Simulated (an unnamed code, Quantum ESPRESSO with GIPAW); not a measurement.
# 35Cl and 71Ga NMR of GaCl3, calculated, part 2 of 2

Aim: the magnetic shielding tensor of every site in GaCl3 and the field gradients at its nuclei.

Quantum ESPRESSO with GIPAW; PBEsol.

So far. Step 3 (GIPAW: job nmr): In this run the largest span is that of Ga (site symmetry m), with principal values 1177, 1307 and 1744 ppm. On Cl(1) the most shielded direction lies along its short bond to Ga: a field along the bond can't mix the bonding orbital with those across it, so the paramagnetic term is smallest there. On Cl(2) the most shielded direction lies along its short bond to Ga: a field along the bond can't mix the bonding orbital with those across it, so the paramagnetic term is smallest there.

**4. Field gradients**

Level of this step: DFT, PBEsol, plane-wave PAW, default files, scalar-relativistic, field gradients (unnamed code).

35Cl and 71Ga have a quadrupole moment, which couples to the field gradient and broadens the lines. The gradient is a property of the ground-state density and needs no response; it is taken from a second code that counts the whole PAW charge. C_Q = eQV_zz/h, with Q = -0.08112 barn for 35Cl, 0.107 barn for 71Ga.

This step: DFT, PBEsol, plane-wave PAW, default files (PAW set soft_2), scalar-relativistic, field gradients (unnamed code), on the same atoms.

Input file input.yaml:

```yaml
crystal:
  lattice:
    - [6.2786941044, -3.4880836698, -0.0628617268]
    - [6.2786941044, 3.4880836698, -0.0628617268]
    - [-4.3829925164, 0.0, 5.804600061]
  atoms:
    - { symbol: Ga, position: [0.6575015821, 0.6575015821, 0.2273370136] }
    - { symbol: Ga, position: [0.3424984179, 0.3424984179, 0.7726629864] }
    - { symbol: Cl, position: [0.8102205424, 0.8102205424, 0.1872652531] }
    - { symbol: Cl, position: [0.1897794576, 0.1897794576, 0.8127347469] }
    - { symbol: Cl, position: [0.7003281873, 0.7003281873, 0.5590774664] }
    - { symbol: Cl, position: [0.2996718127, 0.2996718127, 0.4409225336] }
    - { symbol: Cl, position: [0.7344698942, 0.2655301058, 0.0] }
    - { symbol: Cl, position: [0.2655301058, 0.7344698942, 0.0] }
kpoints:
  mp_grid: { grid: [3, 3, 3] }
scf:
  occupations: { method: fixed }
hamiltonian:
  xc: pbesol
output:
  forces: false
  stress: false
  efg: { quadrupole_moments_barn: { Ga: 0.107, Cl: -0.08112 } }
```

Run with:

```bash
$ dft run input.yaml --threads 4 --pin off --max-ram 8192MiB --backend cpu --events-out ev --progress --plain --runs-dir out
```

Output:

```text
[... set-up, SCF cycles and energies left out ...]
--- PAW observables at the nuclei: V_zz in 10²¹ V/m², potentials from the cell's mean, atoms counted from 1 ---
  atom   1  Ga V_zz =   -10.447125   η = 0.8221   by run symmetry: allowed   C_q = -27.0293 MHz
  atom   2  Ga V_zz =   -10.447125   η = 0.8221   by run symmetry: allowed   C_q = -27.0293 MHz
  atom   3  Cl V_zz =   +22.882180   η = 0.0439   by run symmetry: allowed   C_q = -44.8828 MHz
  atom   4  Cl V_zz =   +22.882180   η = 0.0439   by run symmetry: allowed   C_q = -44.8828 MHz
  atom   5  Cl V_zz =   +21.433259   η = 0.1122   by run symmetry: allowed   C_q = -42.0408 MHz
  atom   6  Cl V_zz =   +21.433259   η = 0.1122   by run symmetry: allowed   C_q = -42.0408 MHz
  atom   7  Cl V_zz =   -16.206722   η = 0.3971   by run symmetry: allowed   C_q = +31.7890 MHz
  atom   8  Cl V_zz =   -16.206722   η = 0.3971   by run symmetry: allowed   C_q = +31.7890 MHz
[the lines on potentials at the nuclei are left out]
```

Wall time 2 s (4 threads of Arm Neoverse V1, shared host); peak memory 0.63 GiB; 6.5 s of CPU time.

The same from gipaw.x, job efg, which warns that it leaves out the neighbours' augmentation charge. V_zz in 10²¹ V/m²:

| site | unnamed code | gipaw.x | η_Q, first | η_Q, second |
| --- | --- | --- | --- | --- |
| Ga | -10.447 | -10.436 | 0.82 | 0.74 |
| Cl(1) | 22.882 | 24.988 | 0.04 | 0.04 |
| Cl(2) | 21.433 | 23.244 | 0.11 | 0.13 |
| Cl(3) | -16.207 | -17.840 | 0.40 | 0.36 |

Among gradients over 0.05 the ratio is farthest from one on Cl(3), by 10 %; the first column is used below.

The coupling of 35Cl on Cl(1) (spin 3/2, C_Q -44.88 MHz) is strong: ν_Q = 3C_Q/[2I(2I−1)] reaches 57 % of the Zeeman splitting at 9.4 T. Second-order theory fails there; such lines are recorded static at high field, or by NQR.

**5. Sites, surroundings and shifts**

Spectra are read against a reference compound, and shifts rise as shieldings fall. A slope other than one corrects for the functional's tendency to overstate or understate differences of shielding.

To turn shieldings into shifts, lines fitted to measured solids are used. 35Cl: δ = (909.6 − σ) / 1.084, zero at aqueous Cl-, fitted to 5 measured values, from AlCl3, CuCl, KCl, LiCl and NaCl, with a scatter of 4.3 ppm r.m.s., with σ taken with the shape term of a sphere (5.4 ppm here). Kinds of site that fitted badly were split off after the misses were seen, so the scatter is that of the points kept.

Covalently bonded atoms count as neighbours within 1.18 times the sum of their radii. Otherwise a cation's neighbours lie within 1.2 times its shortest bond (1.3 for large cations, each anion's radius taken off where they differ), and an anion's are the cations that count it.

| site | atom no. | atoms in cell | surroundings | bonds (Å) | δ_iso (ppm) | C_Q (MHz) | η_Q |
| --- | --- | --- | --- | --- | --- | --- | --- |
| Ga | 1 | 2 | GaCl4 | 2.11 to 2.31 | - | -27.0 | 0.82 |
| Cl(1) | 3 | 2 | bound to Ga | 2.108 | 145.8 | -44.9 | 0.04 |
| Cl(2) | 5 | 2 | bound to Ga | 2.128 | 155.2 | -42.0 | 0.11 |
| Cl(3) | 7 | 2 | bound to Ga2 | 2.308 | 275.9 | 31.8 | 0.40 |

By surroundings the Cl shifts are 1-coordinate: 145.8 to 155.2; 2-coordinate: 275.9 ppm.

Simulated spectrum: 71Ga static powder, 20 T (260.4 MHz), central transition to second order, lines broadened by 52 ppm; the axis counts ppm from the isotropic position of Ga, as −Δσ; rigid lattice, with dipolar and J couplings and satellite transitions left out.

offset (ppm), intensity and a bar:
```
     1236       0.00 
     1136       0.00 
     1035       0.00 
      934       0.08 ##
      840       0.26 ########
      740       0.29 #########
      639       0.31 #########
      545       0.35 ###########
      444       0.64 ###################
      344       0.93 ############################
      336       0.94 ############################
      250       0.67 ####################
      149       0.56 #################
       48       0.50 ###############
      -52       0.48 ###############
     -146       0.49 ###############
     -247       0.74 ######################
     -348       0.99 ##############################
     -355       1.00 ##############################
     -441       0.74 ######################
     -542       0.60 ##################
     -643       0.53 ################
     -736       0.49 ###############
     -837       0.45 ##############
     -938       0.42 #############
    -1039       0.39 ############
    -1132       0.38 ###########
    -1233       0.36 ###########
    -1334       0.35 ##########
    -1427       0.33 ##########
    -1528       0.32 #########
    -1629       0.30 #########
    -1722       0.07 ##
    -1823       0.00 
    -1924       0.00 
    -2017       0.00
```

Most prominent maxima (ppm: height): 336: 0.94, -355: 1.00.

**6. A bad input**

For contrast, the same job on a spoilt input.

Input file nmr.in:

```
&inputgipaw
  job = 'cs'
  prefix = 'x'
  tmp_dir = './tmp/'
  restart_mode = 'from_scratch'
  verbosity = 'low'
  q_gipaw = 0.01
  spline_ps = .true.
  conv_threshold = 1.0d-14
  use_nmr_macroscopic_shape = .false.
  pawproj(1) = .true.
  pawproj(2) = .true.
/
```

Run with:

```bash
$ mpirun -np 4 gipaw.x -in nmr.in > nmr.out
```

Output:

```text
[banner, memory and clock lines left out]
[a note of our patched build left out]

     Parallelizing q-star over 1 images

     IMPORTANT: XC functional enforced from input :
     Exchange-correlation= PBESOL
                           (   1   4  10   8   0   0   0)
     Any further DFT definition will be discarded
     Please, verify this is what you really want

     In Ga.pbesol-dn-kjpaw_psl.1.0.0-gipaw.UPF the largest augmentation function (projectors 3 and 5, L = 1) is 7.7 times
     as large as its charge; the limit is 4.5
     Functions over the limit replaced by smooth ones with the moment of the charge, as in the saved run: 1

[...]
alpha_pv=     29.2183 eV

     spline_ps is .false., expect some extrapolation errors

     q-space interpolation up to    84.00 Rydberg

     GIPAW job: cs

     Error in routine gipaw_main:
     wrong or undefined job in input

     stopping ...
```

The program stopped with an error: Error in routine gipaw_main: wrong or undefined job in input. The fault: an unknown job. 

**7. What came out**

- 35Cl shift: 275.9, 155.2, 145.8 ppm
- 35Cl size of C_Q: 31.79, 42.04, 44.88 MHz
- 71Ga shielding without shape term: 1409 ppm
- 71Ga size of C_Q: 27.03 MHz

**Reading.** 35Cl has 3 sites, in the ratio 1:1:1: Cl(3) (bound to Ga2) at a shift of 275.9, Cl(2) (bound to Ga) at a shift of 155.2 and Cl(1) (bound to Ga) at a shift of 145.8 ppm. No sound run at another cutoff or mesh is at hand, so convergence rests on the f-sum rule and on experience with these files. This build of gipaw.x prints that it is not audited and that its numbers are no references by themselves. It also reports spline_ps as false although the input sets it; why was not traced.

[Banner, clock, file and message-heading lines were taken out of the pw.x and gipaw.x logs.]

[Logs are printed without paths, hosts, clocks, repeated set-up lines and the standing remarks that a program may print on its own settings, such as how far it seeks lower states.]

[Hosts, paths, dates, database ids (printed as entryN), source tags and the programs' standing remarks are cut or masked in the printed files.]

[Where no reference line passes its bar on scatter, no shift is given, so a measured shift of this compound may stand uncompared.]

[This study's Quantum ESPRESSO runs used a patched development version (8.0dev).]
